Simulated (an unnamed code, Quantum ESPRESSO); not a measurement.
# TaRu (Pm-3m): faulty phonon inputs

Aim: a sound run on TaRu (Pm-3m), then inputs with one fault each.

Method: DFT LDA, scalar-relativistic, plane waves, JTH PAW pseudopotentials, in Quantum ESPRESSO 7.5.

Most raw output is cut from this account.

## 1. Starting point

The structure is cubic, space group Pm-3m (No. 221). The conventional cell has a = 3.117 Å, b = 3.117 Å, c = 3.117 Å, α = 90.00°, β = 90.00°, γ = 90.00°. Ta has 8 Ru at 2.70 Å nearest. Nearest to Ru lie 8 Ta at 2.70 Å. Farther neighbours are not listed.

## 2. Ground state

The response is built on this ground state, so it is converged far tighter than an energy would need. Occupations are smeared.

Contents of scf.in:

```
&control
   calculation = 'scf'
   prefix = 'x'
   outdir = './tmp'
   pseudo_dir = './pseudo'
   tprnfor = .true.
   tstress = .true.
/
&system
   ibrav = 1
   celldm(1) = 5.8903102
   nat = 2
   ntyp = 2
   ecutwfc = 40.0
   ecutrho = 200.0
   occupations = 'smearing'
   smearing = 'mv'
   degauss = 0.02
/
&electrons
   conv_thr = 1.0d-12
   mixing_beta = 0.7
   electron_maxstep = 100
/
ATOMIC_SPECIES
 Ta    180.9479  Ta.upf
 Ru    101.0700  Ru.upf
ATOMIC_POSITIONS crystal
 Ta     0.500000000   0.500000000   0.500000000
 Ru     0.000000000   0.000000000   0.000000000
K_POINTS automatic
 12 12 12 0 0 0
```

Run with:

```console
> OMP_NUM_THREADS=1 mpirun -n 4 pw.x -nk 4 -in scf.in > scf.out
```

It took 7 s on 4 MPI ranks of Arm Neoverse V2, shared host; 27 s of CPU time.

Numbers from this step:

```
volume per atom   : 15.14 Å³
pressure          : 0.123 GPa
gap on the k-mesh : 0 eV
```

The cell stands at 0.12 GPa, close enough for phonons.

## 3. Zone-centre response

At q = 0 one unit cell holds all displacements; symmetry groups them into irreducible representations that are solved one by one. With smeared occupations no response to a homogeneous field can be asked.

Contents of ph.in:

```
phonons
&inputph
   prefix = 'x'
   outdir = './tmp'
   fildyn = 'g.dyn'
   tr2_ph = 1.0d-18
   alpha_mix(1) = 0.4
   nmix_ph = 8
/
0.000000000 0.000000000 0.000000000
```

Run with:

```console
> OMP_NUM_THREADS=1 mpirun -n 4 ph.x -nk 4 -in ph.in > ph.out
```

It took 1.9 min on 4 MPI ranks.

Numbers from this step:

* largest acoustic frequency at the zone centre before the sum rule: 3.07 cm⁻¹
* highest optical zone-centre mode (no LO-TO term): 144.3 cm⁻¹
* lowest optical zone-centre mode: 144.3 cm⁻¹

The acoustic modes at Γ come out as far as 3.1 cm⁻¹ from zero, where they should vanish, a small numerical error.

## 4. Self-consistent run for the response: a meta-GGA with ultrasoft or PAW files

scf.in, as its differences from that of step 2:

```diff
@@ -15,2 +15,3 @@
    ecutrho = 200.0
+   input_dft = 'tpss'
    occupations = 'smearing'
@@ -20,5 +21,5 @@
 &electrons
-   conv_thr = 1.0d-12
+   conv_thr = 1.0d-10
    mixing_beta = 0.7
-   electron_maxstep = 100
+   electron_maxstep = 60
 /
```

Run with:

```console
> OMP_NUM_THREADS=1 mpirun -n 4 pw.x -nk 4 -in scf.in > scf.out
```

Wall time 0.69 s (4 MPI ranks).

The program refused the input: “Error in routine setup (1)”.

The fault: a meta-GGA with ultrasoft or PAW files.

pw.x runs meta-GGAs with norm-conserving files alone.

## 5. Results

```yaml
a_meta_gga_with_ultrasoft_or_paw_files_pw_x: refused: Error in routine setup (1)
```

In words: An error message ends the chain for a meta-GGA with ultrasoft or PAW files.

[Host names and launcher messages were left out of these logs when they were recorded.]

[Logs are printed without paths, hosts, clocks, repeated set-up lines and the standing remarks that a program may print on its own settings, such as how far it seeks lower states.]

[Hosts, paths, dates, database ids (printed as entryN), source tags and the programs' standing remarks are cut or masked in the printed files.]
